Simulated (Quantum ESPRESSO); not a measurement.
## ZnS (F-43m): zone-centre phonons

Aim: the zone-centre modes of ZnS (F-43m).

Calculated with Quantum ESPRESSO 7.5; DFT LDA, scalar-relativistic, plane waves, PseudoDojo norm-conserving pseudopotentials.

This is a report of a sequence of runs, with most program output left out.

The database entry behind the starting cell differs from later determinations by our own check (about 0.1 % short), so it need not match the best structure at ambient conditions.

## 1. The structure

The structure is cubic, space group F-43m (No. 216). The conventional cell has a = 5.404 Å, b = 5.404 Å, c = 5.404 Å, α = 90.00°, β = 90.00°, γ = 90.00°. Nearest to Zn lie 4 S at 2.34 Å. S has 4 Zn at 2.34 Å nearest. Farther neighbours and most contacts between anions are not listed.

## 2. A probe with smearing

Before anything dear is run, a loose run with smearing shows whether this is a metal and how far the cell is from rest.

File probe.in:

```
&CONTROL
  calculation = 'scf'
  prefix      = 'x'
  outdir      = './tmp'
  pseudo_dir  = './pseudo'
  tprnfor     = .true.
  tstress     = .true.
  verbosity   = 'high'
/
&SYSTEM
  ibrav       = 2
  celldm(1)   = 10.21207998
  nat         = 2
  ntyp        = 2
  ecutwfc     = 92.0
  occupations = 'smearing'
  smearing    = 'gaussian'
  degauss     = 0.01
/
&ELECTRONS
  conv_thr         = 1.0d-07
  mixing_beta      = 0.7
  electron_maxstep = 100
/
ATOMIC_SPECIES
 Zn     65.3800  Zn.upf
 S      32.0600  S.upf
ATOMIC_POSITIONS crystal
 Zn     0.250000000   0.250000000   0.250000000
 S      0.000000000   0.000000000   0.000000000
K_POINTS automatic
 6 6 6 0 0 0
```

On the command line:

```sh
> OMP_NUM_THREADS=1 mpirun -n 4 pw.x -nk 4 -in probe.in > probe.out
```

Wall time 5 s (4 MPI ranks of Arm Neoverse V1, shared host); 20 s of CPU time.

Read from the output:

```yaml
volume_per_atom: 19.73 Å³
pressure: -4.388 GPa
gap_on_the_k_mesh: 1.857 eV
```

A gap of 1.9 eV opens on this mesh, so the crystal is taken as an insulator; the start stands at -4.4 GPa.

## 3. Relaxation

The relaxation runs at a cutoff a fifth above that of the response, since stress converges more slowly with the basis than frequencies do. Forces and stress are brought to rest with tight thresholds.

File relax.in:

```
&CONTROL
  calculation   = 'vc-relax'
  prefix        = 'x'
  outdir        = './tmp'
  pseudo_dir    = './pseudo'
  tprnfor       = .true.
  tstress       = .true.
  forc_conv_thr = 2.0d-05
  etot_conv_thr = 1.0d-07
  nstep         = 40
/
&SYSTEM
  ibrav       = 2
  celldm(1)   = 10.21207998
  nat         = 2
  ntyp        = 2
  ecutwfc     = 110
  occupations = 'fixed'
  nbnd        = 15
/
&ELECTRONS
  conv_thr         = 1.0d-11
  mixing_beta      = 0.7
  electron_maxstep = 100
/
&IONS
/
&CELL
  press_conv_thr = 0.2
/
ATOMIC_SPECIES
 Zn     65.3800  Zn.upf
 S      32.0600  S.upf
ATOMIC_POSITIONS crystal
 Zn     0.250000000   0.250000000   0.250000000
 S      0.000000000   0.000000000   0.000000000
K_POINTS automatic
 10 10 10 0 0 0
```

On the command line:

```sh
> OMP_NUM_THREADS=1 mpirun -n 4 pw.x -nk 4 -in relax.in > relax.out
```

Elapsed: 1.7 min, on 4 MPI ranks.

Step by step:

```
step  energy less that of the first step (eV)  largest force (eV/Å)  pressure (GPa)  volume (Å³)
   1                                   0.0000                0.0000           -4.45        39.45
   2                                  -0.0205                0.0000           -2.90        38.57
   3                                  -0.0335                0.0000           -0.21        37.26
   4                                  -0.0335                0.0000            0.01        37.16
   5                                  -0.0335                0.0000            0.00        37.17
   6                                  -0.0335                0.0000            0.00        37.17
```

```csv
"conventional cell, symmetrised",before,after,change
a (Å),5.404,5.297,-2.0 %
b (Å),5.404,5.297,-2.0 %
c (Å),5.404,5.297,-2.0 %
volume (Å³/atom),19.73,18.58,-5.8 %
```

Final coordinates:

```
CELL_PARAMETERS angstrom
-2.64874 0.00000 2.64874
0.00000 2.64874 2.64874
-2.64874 2.64874 0.00000
ATOMIC_POSITIONS crystal
Zn 0.25000 0.25000 0.25000
S 0.00000 0.00000 0.00000
```

The last row of the table of steps is pw.x's closing run on a basis chosen anew for the final cell, so its energy can jump.

Numbers from this step:

```
volume per atom   : 18.58 Å³
pressure          : 0 GPa
gap on the k-mesh : 2.123 eV
```

The volume changes by -5.8 % from the cell with which this run began.

## 4. Self-consistent run for the response

Perturbation theory inherits every error of the wavefunctions, so the threshold is set near the limit of the arithmetic. With a gap, occupations are fixed, which also allows the response to an electric field.

File scf.in:

```
&CONTROL
  calculation = 'scf'
  prefix      = 'x'
  outdir      = './tmp'
  pseudo_dir  = './pseudo'
  tprnfor     = .true.
  tstress     = .true.
/
&SYSTEM
  ibrav       = 2
  celldm(1)   = 10.01078902
  nat         = 2
  ntyp        = 2
  ecutwfc     = 92.0
  occupations = 'fixed'
  nbnd        = 15
/
&ELECTRONS
  conv_thr         = 1.0d-12
  mixing_beta      = 0.7
  electron_maxstep = 100
/
ATOMIC_SPECIES
 Zn     65.3800  Zn.upf
 S      32.0600  S.upf
ATOMIC_POSITIONS crystal
 Zn     0.250000000   0.250000000   0.250000000
 S      0.000000000   0.000000000   0.000000000
K_POINTS automatic
 12 12 12 0 0 0
```

On the command line:

```sh
> OMP_NUM_THREADS=1 mpirun -n 4 pw.x -nk 4 -in scf.in > scf.out
```

Run time: 22 s. Hardware: 4 MPI ranks; 88 s of CPU time.

Numbers from this step:

```
pressure : -0.001 GPa
```

The cell stands at -0.001 GPa, close enough for phonons.

## 5. Zone-centre response

At q = 0 one unit cell holds all displacements; symmetry groups them into irreducible representations that are solved one by one. The response to a field gives ε∞ and the Born charges, which polar modes need.

File ph.in:

```
phonons
&INPUTPH
  prefix = 'x'
  outdir = './tmp'
  fildyn = 'g.dyn'
  tr2_ph = 1.0d-18
  epsil  = .true.
/
0.000000000000 0.000000000000 0.000000000000
```

On the command line:

```sh
> OMP_NUM_THREADS=1 mpirun -n 4 ph.x -nk 4 -in ph.in > ph.out
```

Wall time 12 min (4 MPI ranks).

This step gave:

* miss of the charge sum rule: 0.001070 e
* largest acoustic frequency at the zone centre before the sum rule: -2.86 cm⁻¹
* highest optical zone-centre mode (no LO-TO term): 291.2 cm⁻¹
* lowest optical zone-centre mode: 291.2 cm⁻¹
* mean high-frequency dielectric constant: 6.227
* largest Born charge in size (third of the trace): 1.909 e

Born charge (rows field, columns displacement), before the sum rule (e), principal values of the symmetric part by kind of site:

```
atom  atoms with these values    low  middle   high   mean
 Zn1                        1   1.91    1.91   1.91   1.91
  S2                        1  -1.91   -1.91  -1.91  -1.91
```

In full for Zn1:

```
1.91 0.00 0.00
0.00 1.91 0.00
0.00 0.00 1.91
```

High-frequency dielectric tensor:

```
6.23 0.00 0.00
0.00 6.23 0.00
0.00 0.00 6.23
```

The acoustic modes at Γ come out as far as 2.9 cm⁻¹ from zero, where they should vanish, a small numerical error; the Born charges miss their sum rule by 0.0011 e, which is good.

## 6. Zone-centre analysis

A rigid shift of the crystal must cost nothing, but grids and finite bases break this; the acoustic sum rule is imposed before the matrix is diagonalised again. With Born charges the intensities follow, and the static dielectric tensor.

File dynmat.in:

```
&INPUT
  fildyn = 'g.dyn'
  asr    = 'simple'
  fileig = 'dynmat.eig'
  lperm  = .true.
/
```

On the command line:

```sh
> dynmat.x -in dynmat.in > dynmat.out
```

Wall time 0.45 s (1 thread).

Numbers from this step:

| Property | Result |
| --- | --- |
| mean static dielectric constant | 8.871 |

Unit eigenvectors of the mass-weighted matrix after the sum rule; no LO-TO term. The modes at Γ (shares of kinetic energy by element, %):

```
mode  frequency (cm⁻¹)  symmetry  Zn %  S %
   1               0.0  acoustic    67   33
   2               0.0  acoustic    67   33
   3               0.0  acoustic    67   33
   4             291.2        T2    33   67
   5             291.2        T2    33   67
   6             291.2        T2    33   67
```

Displacements in mode 5 (291.2 cm⁻¹), the largest set to 1:
```
Zn1  0.00  0.00 -0.49
S2   0.00  0.00  1.00
```

Degenerate modes summed, no LO-TO term. Lines of the infrared spectrum (strongest = 100):

```csv
position (cm⁻¹),lines merged,label,"IR intensity, relative"
291,3,T2,100
```

Static dielectric tensor (ions relaxed, fixed cell):

```
8.87 0.00 0.00
0.00 8.87 0.00
0.00 0.00 8.87
```

The rule moves no optical mode by more than 0.1 cm⁻¹.

## 7. The LO-TO splitting (1 0 0)

A longitudinal polar mode sets up a macroscopic field that stiffens it; the term hangs on the direction from which q goes to zero.

File dynmat.in:

```
&INPUT
  fildyn = 'g.dyn'
  asr    = 'simple'
  fileig = 'dynmat.eig'
  q(1)   = 1.0
  q(2)   = 0.0
  q(3)   = 0.0
/
```

On the command line:

```sh
> dynmat.x -in dynmat.in > dynmat.out
```

Wall time 0.45 s (1 thread).

Read from the output:

- highest mode moved by the LO-TO term: 347.6 cm⁻¹

Zone-centre frequencies as printed; negative means imaginary. Modes:

```csv
mode,frequency (cm⁻¹)
1,0
2,0
3,0
4,291.2
5,291.2
6,347.6
```

The field moves one mode, from 291 to 348 cm⁻¹; the others stay.

## 8. Self-consistent run for the response, volume × 0.94

Bonds stiffen under compression, so frequencies follow the volume; the atoms are not relaxed anew.

Edit scf.in of step 4 so:

```diff
@@ -10,3 +10,3 @@
   ibrav       = 2
-  celldm(1)   = 10.01078902
+  celldm(1)   = 9.80642986
   nat         = 2
```

On the command line:

```sh
> OMP_NUM_THREADS=1 mpirun -n 4 pw.x -nk 4 -in scf.in > scf.out
```

Elapsed: 22 s, on 4 MPI ranks.

Read from the output:

- volume per atom: 17.47 Å³
- pressure: 6.05 GPa
- gap on the k-mesh: 2.406 eV

## 9. Linear response at Γ, volume × 0.94

It starts from a fresh copy of the ground state of step 8.

Edit ph.in of step 5 so:

```diff
@@ -4,3 +4,3 @@
   outdir = './tmp'
-  fildyn = 'g.dyn'
+  fildyn = 's.dyn'
   tr2_ph = 1.0d-18
```

On the command line:

```sh
> OMP_NUM_THREADS=1 mpirun -n 4 ph.x -nk 4 -in ph.in > ph.out
```

Run time: 8.8 min. Hardware: 4 MPI ranks.

The run was cut off at its time limit.

## 10. Self-consistent run for the response, volume × 0.97

Edit scf.in of step 8 so:

```diff
@@ -10,3 +10,3 @@
   ibrav       = 2
-  celldm(1)   = 9.80642986
+  celldm(1)   = 9.90966302
   nat         = 2
```

On the command line:

```sh
> OMP_NUM_THREADS=1 mpirun -n 4 pw.x -nk 4 -in scf.in > scf.out
```

Run time: 24 s. Hardware: 4 MPI ranks.

Read from the output:

```yaml
volume_per_atom: 18.03 Å³
pressure: 2.774 GPa
gap_on_the_k_mesh: 2.262 eV
```

## 11. Linear response at Γ, volume × 0.97

It starts from a fresh copy of the ground state of step 10.

ph.in is that of step 9.

On the command line:

```sh
> OMP_NUM_THREADS=1 mpirun -n 4 ph.x -nk 4 -in ph.in > ph.out
```

Wall time 9.3 min (4 MPI ranks).

The run was cut off at its time limit.

## 12. Ground state, volume × 1.03

Edit scf.in of step 10 so:

```diff
@@ -10,3 +10,3 @@
   ibrav       = 2
-  celldm(1)   = 9.90966302
+  celldm(1)   = 10.10991219
   nat         = 2
```

On the command line:

```sh
> OMP_NUM_THREADS=1 mpirun -n 4 pw.x -nk 4 -in scf.in > scf.out
```

Wall time 23 s (4 MPI ranks); 91 s of CPU time.

This step gave:

```yaml
volume_per_atom: 19.14 Å³
pressure: -2.355 GPa
gap_on_the_k_mesh: 1.991 eV
```

## 13. Zone-centre response, volume × 1.03

It starts from a fresh copy of the ground state of step 12.

ph.in is that of step 11.

On the command line:

```sh
> OMP_NUM_THREADS=1 mpirun -n 4 ph.x -nk 4 -in ph.in > ph.out
```

Run time: 10 min. Hardware: 4 MPI ranks.

The run was cut off at its time limit.

## 14. Self-consistent run for the response, volume × 1.06

Edit scf.in of step 12 so:

```diff
@@ -10,3 +10,3 @@
   ibrav       = 2
-  celldm(1)   = 10.10991219
+  celldm(1)   = 10.20712885
   nat         = 2
```

On the command line:

```sh
> OMP_NUM_THREADS=1 mpirun -n 4 pw.x -nk 4 -in scf.in > scf.out
```

It took 25 s on 4 MPI ranks; 1.7 min of CPU time.

Read from the output:

| Item | Value |
| --- | --- |
| volume per atom | 19.70 Å³ |
| pressure | -4.356 GPa |
| gap on the k-mesh | 1.865 eV |

## 15. Zone-centre response, volume × 1.06

It starts from a fresh copy of the ground state of step 14.

ph.in is that of step 13.

On the command line:

```sh
> OMP_NUM_THREADS=1 mpirun -n 4 ph.x -nk 4 -in ph.in > ph.out
```

Wall time 12 min (4 MPI ranks).

The run was cut off at its time limit.

## 16. Summary of results

```
space group after relaxation                                           : F-43m
volume per atom                                                        : 18.6 Å³
gap on the k-mesh                                                      : 2.12 eV
highest optical zone-centre mode (no LO-TO term)                       : 291.2 cm⁻¹
highest mode moved by the LO-TO term                                   : 347.6 cm⁻¹
mean high-frequency dielectric constant                                : 6.23
largest Born charge in size (third of the trace)                       : 1.91 e
mean static dielectric constant                                        : 8.87
imaginary optical modes at the zone centre (no q mesh in this session) : none
```

At the LDA level the optical modes of ZnS (F-43m) at the zone centre (no LO-TO term) lie at 291 cm⁻¹. Along the directions run, the highest mode that the macroscopic field moves lies at 348 cm⁻¹. Lattice motion raises the mean dielectric constant from 6.227 to 8.871. The Born charge of Zn is 1.908 e against a formal charge of +2, close to the ionic value. The Lyddane-Sachs-Teller relation holds: (ωLO/ωTO)² is 1.42 and ε₀/ε∞ is 1.42. These are harmonic frequencies at zero temperature: anharmonic shifts and linewidths and thermal expansion are left out.

[Host names and launcher messages were left out of these logs when they were recorded.]

[Logs are printed without paths, hosts, clocks, repeated set-up lines and the standing remarks that a program may print on its own settings, such as how far it seeks lower states.]

[Hosts, paths, dates, database ids (printed as entryN), source tags and the programs' standing remarks are cut or masked in the printed files.]
